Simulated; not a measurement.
# One crystal, many levels of theory: Si3NiP4 (I-42m)

Aim: the gap of Si3NiP4 (I-42m) at several levels of theory on one structure, with the time that each takes.

Program: an electronic-structure code. Level of theory: density functionals, hybrids and G0W0, plane waves, PAW. Results are calculated unless marked as measured.

In doubt: one-shot GW on d or f shells is unsure (steps 5, 6), so the values of those runs are not to be relied on; masses and optical values from hybrid runs of this build are listed as unsure (step 6), which bears on the screening that GW takes from such a start.

**1. The structure**

The structure is tetragonal, space group I-42m (No. 121). Conventional cell: a = 5.160 Å, b = 5.160 Å, c = 10.350 Å, α = 90.00°, β = 90.00°, γ = 90.00°. Nearest to Si lie 4 P at 2.24 Å. Si has 4 P at 2.28 Å nearest. Nearest to Ni lie 4 P at 2.16 Å. P has 1 Ni at 2.16 Å and 3 Si at 2.24 to 2.28 Å nearest. Farther neighbours are not listed.

The cell and positions come from the Crystallography Open Database and are kept as given unless a step says otherwise. The default PAW set here is soft_2. Its files were made with PBE.

**2. LDA on the 6×6×6 mesh**

Levels along a band path and on the mesh show where this functional puts the band edges.

This step: DFT, LDA, plane waves, PAW.

Input file input.yaml:

```yaml
crystal:
  lattice:
    - [-2.5799, 2.5799, 5.175]
    - [2.5799, -2.5799, 5.175]
    - [2.5799, 2.5799, -5.175]
  atoms:
    - { symbol: Si, position: [0.5, 0.5, 0.0] }
    - { symbol: Si, position: [0.25, 0.75, 0.5] }
    - { symbol: Si, position: [0.75, 0.25, 0.5] }
    - { symbol: Ni, position: [0.0, 0.0, 0.0] }
    - { symbol: P, position: [0.6386, 0.1242, 0.0] }
    - { symbol: P, position: [0.8758, 0.8758, 0.5144] }
    - { symbol: P, position: [0.1242, 0.6386, 0.0] }
    - { symbol: P, position: [0.3614, 0.3614, 0.4856] }
kpoints:
  mp_grid: { grid: [6, 6, 6] }
  band_path:
    path:
      - [[0.0, 0.0, 0.0], [0.0, 0.0, 0.5], [0.25, 0.25, 0.25], [0.0, 0.5, 0.0], [0.0, 0.0, 0.0], [0.5, 0.5, -0.5], [0.31213339, 0.68786661, -0.31213339]]
      - [[-0.31213339, 0.31213339, 0.31213339], [0.0, 0.0, 0.0]]
      - [[0.0, 0.0, 0.5], [-0.12426678, 0.12426678, 0.5]]
      - [[0.5, 0.5, -0.12426678], [0.5, 0.5, -0.5]]
    npoints: 10
hamiltonian:
  xc: lda
scf:
  occupations: { method: fermi_dirac, width: 0.02 }
  n_extra_bands: 6
output:
  eigenvalues: true
  write_density: true
  write_potential: true
  elf: true
  volumetric_format: npy
```

The run is started by

```sh
> dft run input.yaml --threads 3 --pin off --max-ram 92160MiB --backend cuda --events-out ev --progress --plain --runs-dir out --devices 1 --max-vram 13GiB
```

Numbers of over 12 decimals in the logs are rounded to 6 here.

The log of the run:

```text
scf.n_extra_bands = 6 over 25 filled bands (N_el = 50.0): the run solves 31 bands
GPUs: using 1 of 1 available (devices: 1).
Engine: dft, x86_64-unknown-linux-gnu
Pseudopotentials: kind: paw
Pseudopotential: Si, paw, valence charge 4, recommended cutoff 420 eV (normal), Si.paw
Pseudopotential: Ni, paw, valence charge 18, recommended cutoff 420 eV (normal), Ni.paw
Pseudopotential: P, paw, valence charge 5, recommended cutoff 420 eV (normal), P.paw
Functional definition: SPW92
  exchange = slater_x
  correlation = pw_c
device memory: the entry about to start is reckoned to put 2.3 GiB on a device that reports 53.5 GiB free (of which the cap on the GPU budget leaves the run 13.0 GiB)
GPU FFT provider: cuFFT
GPU libraries: cuBLAS 13.8.2, cuFFT 12.4.0, cuSOLVER 12.3.4
Crystal: 8 atoms, lattice volume = 137.777 Å³
Basis set: ecut = 420 eV, 2705 PW (Γ)
Bands: 31, of which v1, the nominal top of the filled ones, is band 25 counted from 1 (24 counted from 0)
Symmetry: 8 space group operations
Space group: I-42m (ITA 121), of the structure as read, at distance tolerance 5.2e-5 Å
k-points: 30 of 216 (time reversal used)
Non-local potential: Si, projectors of the file, l = 0: 2, l = 1: 2, l = 2: 2
Non-local potential: Ni, projectors of the file, l = 0: 3, l = 1: 2, l = 2: 3, l = 3: 1
Non-local potential: P, projectors of the file, l = 0: 2, l = 1: 2, l = 2: 2
PAW form: soft (Blöchl's): semilocal exchange-correlation on the pseudo side does not see the compensation charge
PAW frozen core: Si, regenerated for the run's functional, and the local potential with it (the file was generated under x = pbe(κ = 0.804, μ = 0.219515), c = pbe(β = 0.066725))
PAW frozen core: Ni, regenerated for the run's functional, and the local potential with it (the file was generated under x = pbe(κ = 0.804, μ = 0.219515), c = pbe(β = 0.066725))
PAW frozen core: P, regenerated for the run's functional, and the local potential with it (the file was generated under x = pbe(κ = 0.804, μ = 0.219515), c = pbe(β = 0.066725))
PAW one-centre angular grid: Si, 110 points (default); XC on 64 Gauss nodes
PAW one-centre angular grid: Ni, 590 points (default); XC on 64 Gauss nodes
PAW one-centre angular grid: P, 110 points (default); XC on 64 Gauss nodes
Initial density: superposition of atomic densities (neutral atoms: chi_scale 0, normalization atom), corrected by the library's trained network
Initial wavefunctions: pseudopotential atomic-orbital guess
GPU buffer pool allocated for 91125 grid points (all kernels)
GPU transforms: local potential and band sums: pruned to the plane-wave sphere, on 45×45×45
Functional: x = slater, c = lda
SCF iter   1: F=—  HF=-10505.570267 eV  |F-HF|=—  |Δ(HF+E_count)|=         —  Δρ=8.50e-3  dr2=5.67e-2  ethr=1.77e-3  ⟨swp⟩=10.3  Hψ=5903  notcnv=0
preconditioner: auto → Resta (q_TF=auto, 2.304 Å⁻¹)  ε∞=8.2  [insulator: Δε(μ)=0.283 eV  Ē_g=7.630 eV  σ=0.020 eV  W_gap=1.00  n_scr=30 (ndim 8)  ℏωp=20.5 eV  f_vac=0.000  D(μ)=0.00/eV (n_scr^D=0)  ε∞_Penn≈8.2]
SCF iter   2: F=—  HF=-10505.560682 eV  |F-HF|=—  |Δ(HF+E_count)|=   9.58e-3  Δρ=2.89e-3  dr2=7.51e-3  ethr=1.13e-4  ⟨swp⟩=2.9  Hψ=1837  notcnv=0
SCF iter   3: F=—  HF=-10505.559250 eV  |F-HF|=—  |Δ(HF+E_count)|=   1.43e-3  Δρ=8.26e-4  dr2=6.09e-4  ethr=1.50e-5  ⟨swp⟩=2.8  Hψ=1671  notcnv=0
SCF iter   4: F=—  HF=-10505.559129 eV  |F-HF|=—  |Δ(HF+E_count)|=   1.21e-4  Δρ=1.18e-4  dr2=2.00e-5  ethr=1.22e-6  ⟨swp⟩=2.4  Hψ=1482  notcnv=0
SCF iter   5: F=—  HF=-10505.559127 eV  |F-HF|=—  |Δ(HF+E_count)|=   2.49e-6  Δρ=4.12e-5  dr2=1.87e-6  ethr=3.99e-8  ⟨swp⟩=2.5  Hψ=1611  notcnv=0
SCF iter   6: F=—  HF=-10505.559127 eV  |F-HF|=—  |Δ(HF+E_count)|=   3.88e-8  Δρ=2.01e-5  dr2=5.40e-7  ethr=3.75e-9  ⟨swp⟩=2.4  Hψ=1553  notcnv=0
SCF iter   7: F=-10505.559127 eV  HF=-10505.559127 eV  |F-HF|=2.43e-8  |Δ(HF+E_count)|=   2.15e-8  Δρ=4.29e-6  dr2=3.50e-8  ethr=2.00e-10  ⟨swp⟩=3.2  Hψ=3104  notcnv=0
SCF 1 converged in 7 iterations: F = -10505.559127 eV  dr2 = 3.50e-8
[...]
device memory: the entry about to start is reckoned to put 2.6 GiB on a device that reports 56.4 GiB free (of which the cap on the GPU budget leaves the run 13.0 GiB)
NSCF: frozen V_eff on 94 k-points
SCF converged after 7 iterations
Free energy (F): -10505.559127 eV
Harris-Foulkes:  -10505.559127 eV  (|F-HF|=2.43e-8)
Internal energy: -10505.559121 eV  (E = F + TS)
E sigma→0 (E₀):  -10505.559124 eV
Entropy (-TS):   -0.000005 eV (-0.001 meV/atom)
Fermi energy:    8.758595 eV
--- Per-component energies (eV) ---
  E_band       = -388.300995
  E_kinetic    = 698.576404
  E_local      = -6228.126732  (includes V_loc(G=0)·N_el)
  E_nonlocal   = 858.282378
  E_hartree    = 2676.102087
  E_xc         = -498.768279
  E_vxc        = -501.016808  (∫ρ·V_xc dr)
  E_paw        = -5182.027024  (= ΣΔE_a)
  E_vpaw       = -568.208459  (= ΣTr[D̂ρ^β])
  E_aug_tail   = 0.000434  (compensation charges beyond the density's cutoff)
  E_ewald      = -2830.754907
  E_core_change = 1.156519  (= ΣΔE_core)
  E_smearing   = -0.000005  (= −TS)
  E_closure    = -0.000000  (closes the sum)
  Σ components = -10505.559127   (vs F -10505.559127, Δ=0.00e0)
--- Band table (eV; the first three rows and the last of 30) ---
  k-point 0: bands = [... 21 lower, 6.9639, 8.1970, 8.6153, 8.6153, 9.1152, 9.3011, 10.7621, 10.7621, ... 2 higher]
  k-point 1: bands = [... 21 lower, 6.9891, 7.5340, 7.8336, 8.5558, 9.2139, 10.6729, 10.7897, 11.0004, ... 2 higher]
  k-point 2: bands = [... 21 lower, 7.0210, 7.3327, 7.7047, 8.4490, 9.6312, 10.2301, 10.7385, 11.1118, ... 2 higher]
  k-point 29: bands = [... 21 lower, 6.3771, 7.5894, 7.5894, 7.6791, 8.9090, 9.0054, 9.0054, 9.2240, ... 2 higher]
```

Elapsed: 8.3 s, on 1 × NVIDIA H100 80GB HBM3 (shared by 6 runs) with 3 threads of AMD EPYC 7R13 (Zen 3), shared host; peak memory 0.93 GiB.

Reading the cycles: dr2 is the Hartree energy of the density residual (eV), the measure of convergence; HF is the Harris–Foulkes estimate of the energy, which meets the free energy F at convergence.

This step gave:

- filled bands: 25
- gap: 0.2932 eV
- valence top at: Γ
- conduction bottom at: k = (0.350, 0.350, -0.350)
- least direct gap: 0.5000 eV

Over mesh and path the gap is 0.293 eV, from k = Γ to k = (0.350, 0.350, -0.350). The least direct gap found is 0.500 eV, at k = Γ.

**3. HSE06 on the 4×4×4 mesh**

HSE06 mixes in a quarter of exact exchange at short range.

This step: DFT, HSE06, plane waves, PAW.

input.yaml, the sections that differ from step 2:

```yaml
kpoints:
  mp_grid: { grid: [4, 4, 4] }
  band_path:
    path:
      - [0.0, 0.0, 0.0]
      - [0.0, 0.0, 0.5]
      - [0.25, 0.25, 0.25]
      - [0.0, 0.5, 0.0]
      - [0.5, 0.5, -0.5]
      - [0.31213339, 0.68786661, -0.31213339]
      - [-0.31213339, 0.31213339, 0.31213339]
      - [-0.12426678, 0.12426678, 0.5]
      - [0.35, 0.35, -0.35]
    npoints: 1
hamiltonian:
  xc: hse06
scf:
  occupations: { method: fixed }
  n_extra_bands: 6
# crystal, output: as in step 2
```

The log of the run:

```text
[...]
GPUs: using 1 of 1 available (devices: 1).
[...]
davidson cushion auto → on  (no smearing: the cushion is to keep the highest requested band from converging to the state above it; pin scf.eigensolver.cushion to override)
[...]
GPU FFT provider: cuFFT
GPU libraries: cuBLAS 13.8.2, cuFFT 12.4.0, cuSOLVER 12.3.4
Crystal: 8 atoms, lattice volume = 137.777 Å³
Basis set: ecut = 420 eV, 2705 PW (Γ)
Bands: 31, of which v1, the nominal top of the filled ones, is band 25 counted from 1 (24 counted from 0)
Symmetry: 8 space group operations
[...]
k-points: 13 of 64 (time reversal used)
[...]
GPU buffer pool allocated for 91125 grid points (all kernels)
[...]
SCF iter   1: F=—  HF=-10771.918815 eV  |F-HF|=—  |Δ(HF+E_count)|=         —  Δρ=5.30e-3  dr2=4.29e-2  ethr=1.77e-3  ⟨swp⟩=8.8  Hψ=2213  notcnv=0
[...]
hybrid outer 2: dexx = +1.769e-6 eV, tail = 7.14e-8 eV, Δε = 6.74e-3 eV (about 2.73e-4 eV left of the loop's levels)
[...]
NSCF: frozen V_eff on 9 k-points
hybrid SCF converged: 2 outer / 15 inner (+6 warm-up), last move |dexx| = 1.77e-6 eV, tail = 7.14e-8 eV
Stability not checked: this state was not tested for a lower state beside it, because the functional holds exact exchange (a hybrid, or Hartree-Fock), whose exchange loop this test does not read (fock_operator; see scf.lower_state_search)
Free energy (F): -10773.430915 eV
Frozen-core exchange: fock
[...]
Internal energy: -10773.430915 eV  (E = F + TS)
E sigma→0 (E₀):  -10773.430915 eV
Fermi energy:    8.487274 eV
[...]
--- Band table (eV; the first three rows and the last of 13) ---
  k-point 0: bands = [... 21 lower, 6.4577, 8.1914, 8.4873, 8.4873, 9.5024, 9.8708, 11.4101, 11.4101, ... 2 higher]
  k-point 1: bands = [... 21 lower, 6.5414, 6.9366, 7.3604, 8.3785, 9.9592, 11.3059, 11.5227, 11.7742, ... 2 higher]
  k-point 2: bands = [... 21 lower, 6.6299, 7.6438, 8.1241, 8.1252, 9.8632, 10.6038, 10.8888, 11.8630, ... 2 higher]
  k-point 12: bands = [... 21 lower, 5.8171, 7.3985, 7.3985, 7.4639, 9.4301, 9.4639, 9.4639, 9.7126, ... 2 higher]
```

The job ended after 32 s (1 × NVIDIA H100 80GB HBM3 (shared by 6 runs) with 3 threads; peak memory 1.4 GiB; 55 s of CPU time).

This step gave:

```yaml
gap: 0.9305 eV
valence_top_at: Γ
conduction_bottom_at: k = (0.250, 0.250, -0.250)
least_direct_gap: 1.015 eV
exact_exchange_fraction: 0.25
```

Over mesh and listed points the gap is 0.931 eV, from k = Γ to k = (0.250, 0.250, -0.250). The least direct gap found is 1.015 eV, at k = Γ. HSE06 against LDA: 0.931 − 0.293 = +0.638 eV. The runs also differ in mesh (6×6×6 and 4×4×4) and occupations, and the conduction bottom lies at another k point, so how much of this comes from the functional alone is not known. The program's warnings for this run: metallic iterate.

**4. PBE0 on the 4×4×4 mesh**

PBE0 mixes in a quarter of exact exchange at all distances.

This step: DFT, PBE0, plane waves, PAW.

Edit input.yaml of step 3 so:

```diff
@@ -29,3 +29,3 @@
 hamiltonian:
-  xc: hse06
+  xc: pbe0
 scf:
@@ -35,5 +35 @@
   eigenvalues: true
-  write_density: true
-  write_potential: true
-  elf: true
-  volumetric_format: npy
```

The log of the run:

```text
[...]
GPUs: using 1 of 1 available (devices: 1).
[...]
GPU FFT provider: cuFFT
GPU libraries: cuBLAS 13.8.2, cuFFT 12.4.0, cuSOLVER 12.3.4
Crystal: 8 atoms, lattice volume = 137.777 Å³
Basis set: ecut = 420 eV, 2705 PW (Γ)
Bands: 31, of which v1, the nominal top of the filled ones, is band 25 counted from 1 (24 counted from 0)
Symmetry: 8 space group operations
[...]
k-points: 13 of 64 (time reversal used)
[...]
Fermi energy:    8.162203 eV
[...]
--- Band table (eV; the first three rows and the last of 13) ---
  k-point 0: bands = [... 21 lower, 6.0908, 7.8793, 8.1622, 8.1622, 9.8252, 10.2091, 11.7404, 11.7404, ... 2 higher]
  k-point 1: bands = [... 21 lower, 6.1797, 6.5616, 7.0015, 8.0468, 10.2980, 11.6566, 11.8696, 12.1299, ... 2 higher]
  k-point 2: bands = [... 21 lower, 6.2704, 7.2955, 7.7835, 7.7868, 10.1821, 10.9450, 11.2233, 12.2209, ... 2 higher]
  k-point 12: bands = [... 21 lower, 5.4326, 7.0491, 7.0491, 7.1159, 9.7628, 9.7939, 9.7939, 10.0548, ... 2 higher]
[key lines of the parts left out:]
Free energy (F): -10774.788616 eV
```

It took 32 s on 1 × NVIDIA H100 80GB HBM3 (shared by 6 runs) with 3 threads; peak memory 1.4 GiB.

Numbers from this step:

* gap: 1.589 eV
* valence top at: Γ
* conduction bottom at: k = (0.250, 0.250, -0.250)
* least direct gap: 1.663 eV
* exact-exchange fraction: 0.25

Over mesh and listed points the gap is 1.589 eV, from k = Γ to k = (0.250, 0.250, -0.250). The least direct gap found is 1.663 eV, at k = Γ. PBE0 against HSE06: 1.589 − 0.931 = +0.658 eV, with the same mesh, files and cutoff, and both edges at the same k points.

**5. G0W0@LDA, 4×4×4 mesh, 1091 empty bands, screening to 230 eV**

G0W0 replaces the xc potential by a self-energy built once from the orbitals of the start. Levels are corrected in the window of bands that the input names, at points of the mesh.

This step: G0W0 on LDA, plane waves, PAW.

Input file input.yaml:

```yaml
crystal:
  lattice:
    - [-2.5799, 2.5799, 5.175]
    - [2.5799, -2.5799, 5.175]
    - [2.5799, 2.5799, -5.175]
  atoms:
    - { symbol: Si, position: [0.5, 0.5, 0.0] }
    - { symbol: Si, position: [0.25, 0.75, 0.5] }
    - { symbol: Si, position: [0.75, 0.25, 0.5] }
    - { symbol: Ni, position: [0.0, 0.0, 0.0] }
    - { symbol: P, position: [0.6386, 0.1242, 0.0] }
    - { symbol: P, position: [0.8758, 0.8758, 0.5144] }
    - { symbol: P, position: [0.1242, 0.6386, 0.0] }
    - { symbol: P, position: [0.3614, 0.3614, 0.4856] }
kpoints:
  mp_grid: { grid: [4, 4, 4] }
hamiltonian:
  xc: lda
scf:
  occupations: { method: fixed }
gw:
  n_empty_bands: 1091
  ecut_chi: 230.0
  qp_bands: [v2, c2]
  qp_kpoints: band_edges
  screening: { model: contour_deformation }
```

The log of the run:

```text
GPUs: using 1 of 1 available (devices: 1).
[...]
GPU FFT provider: cuFFT
GPU libraries: cuBLAS 13.8.2, cuFFT 12.4.0, cuSOLVER 12.3.4
Crystal: 8 atoms, lattice volume = 137.777 Å³
Basis set: ecut = 420 eV, 2705 PW (Γ)
Bands: 33, of which v1, the nominal top of the filled ones, is band 25 counted from 1 (24 counted from 0)
Symmetry: 8 space group operations
[...]
k-points: 13 of 64 (time reversal used)
[...]
1    27     10.6293    -9.5474    -4.5019   -14.2917  0.7385    10.8732    10.8717  root
[...]
12    24      7.5892   -20.9874     2.5209   -18.4649  0.6989     7.5876     7.5876  root
    12    25      7.6803   -30.6169     4.3368   -26.5896  0.6561     7.9860     7.9898  root
    12    26      8.9090    -9.1674    -3.7827   -13.1641  0.7570     9.1238     9.1230  root
    12    27      9.0048   -15.5602    -2.4369   -18.3442  0.7328     9.3535     9.3519  root
[key lines of the parts left out:]
SCF converged after 8 iterations
Free energy (F): -10505.548452 eV
Fermi energy:    8.615041 eV
```

Elapsed: 3.1 min, on 1 × NVIDIA H100 80GB HBM3 (shared by 6 runs) with 3 threads; peak memory 4.6 GiB; 5.4 min of CPU time.

This step gave:

```
bands summed                                    : 1116
RPA ε∞ on this mesh (eigenvalues)               : 18.86, 18.86, 20.52
plane waves in the screening matrix             : 1065
G0W0 gap over the corrected points              : 0.4952 eV
k of the valence top                            : 0, 0, 0
k of the conduction bottom                      : -0.5, -0.5, -0.5
starting gap on the mesh                        : 0.2940 eV
Z at the valence top                            : 0.7158
Z at the conduction bottom                      : 0.7570
least direct G0W0 gap over the corrected points : 0.8082 eV
```

Over 10 of 13 irreducible mesh points the G0W0 gap is 0.495 eV, from k = Γ to k = (-0.500, -0.500, -0.500). The LDA gap of this run on the mesh is 0.294 eV. The two states that bound the G0W0 gap lie that far apart at the start, so the correction of the gap is 0.495 − 0.294 = +0.201 eV.

**6. G0W0@HSE06, 4×4×4 mesh, 1091 empty bands, screening to 230 eV**

This step: G0W0 on HSE06, plane waves, PAW.

Edit input.yaml of step 5 so:

```diff
@@ -17,3 +17,3 @@
 hamiltonian:
-  xc: lda
+  xc: hse06
 scf:
```

The log of the run:

```text
GPUs: using 1 of 1 available (devices: 1).
[...]
GPU FFT provider: cuFFT
GPU libraries: cuBLAS 13.8.2, cuFFT 12.4.0, cuSOLVER 12.3.4
Crystal: 8 atoms, lattice volume = 137.777 Å³
Basis set: ecut = 420 eV, 2705 PW (Γ)
Bands: 33, of which v1, the nominal top of the filled ones, is band 25 counted from 1 (24 counted from 0)
Symmetry: 8 space group operations
[...]
k-points: 13 of 64 (time reversal used)
[...]
1    26      9.9592    -9.2189    -3.7704   -12.9338  0.7844     9.9037     9.9036  root
     1    27     11.3058    -9.0624    -4.3297   -13.2528  0.7714    11.1669    11.1666  root
[...]
12    24      7.3986   -22.4483     2.7406   -20.0731  0.7330     7.7615     7.7639  root
    12    25      7.4639   -30.3733     4.1161   -27.0673  0.7018     8.2605     8.2740  root
    12    26      9.4301    -8.3958    -3.7811   -12.0896  0.7880     9.3429     9.3428  root
    12    27      9.4639   -13.1842    -2.8290   -16.1782  0.7734     9.6290     9.6288  root
[key lines of the parts left out:]
Free energy (F): -10773.430915 eV
Fermi energy:    8.487303 eV
```

The job ended after 3.8 min (1 × NVIDIA H100 80GB HBM3 (shared by 6 runs) with 3 threads; peak memory 4.7 GiB).

Numbers from this step:

* bands summed: 1116
* RPA ε∞ on this mesh (eigenvalues): 11.65, 11.65, 12.49
* plane waves in the screening matrix: 1065
* G0W0 gap over the corrected points: 0.5848 eV
* k of the valence top: 0, 0, 0
* k of the conduction bottom: -0.5, -0.5, -0.5
* starting gap on the mesh: 0.9305 eV
* Z at the valence top: 0.7506
* Z at the conduction bottom: 0.7880
* least direct G0W0 gap over the corrected points: 0.9450 eV

Over all 13 irreducible mesh points the G0W0 gap is 0.585 eV, from k = Γ to k = (-0.500, -0.500, -0.500). The HSE06 gap of this run on the mesh is 0.931 eV. Other states bound it: the two that bound the G0W0 gap lie 0.943 eV apart in HSE06, so state for state the correction is 0.585 − 0.943 = −0.358 eV, while gap against gap it is 0.585 − 0.931 = −0.346 eV. G0W0@HSE06 against G0W0@LDA with 1116 bands: 0.585 − 0.495 = +0.090 eV, with the same mesh, files and cutoffs, and both edges at the same k points. The program's warnings for this run: metallic iterate.

(Continued in part 2 of 2.)

[Paths, hosts, dates, memory and timing lines, banners, echoed tables and standing remarks are left out of the program output.]

[Logs are printed without paths, hosts, clocks, repeated set-up lines and the standing remarks that a program may print on its own settings, such as how far it seeks lower states.]

[Runs of the session that timed out or met a known fault of the program may be left out.]

[Cells called generated may have been cut or substituted from an entry of the Crystallography Open Database or the Materials Project.]

[Hosts, paths, dates, database ids (printed as entryN), source tags and the programs' standing remarks are cut or masked in the printed files.]

[Where an RPA ε∞ is given, it is that of the G0W0 mesh and is not shown converged in it. Names of k-points follow the symmetry that the program found, which can be lower than the space group named. Band edges on a path are those of the sampled points; other points can move an edge, and change direct to indirect where valleys lie close.]

[Hybrid gaps are those of their k-mesh and are not shown converged in it.]
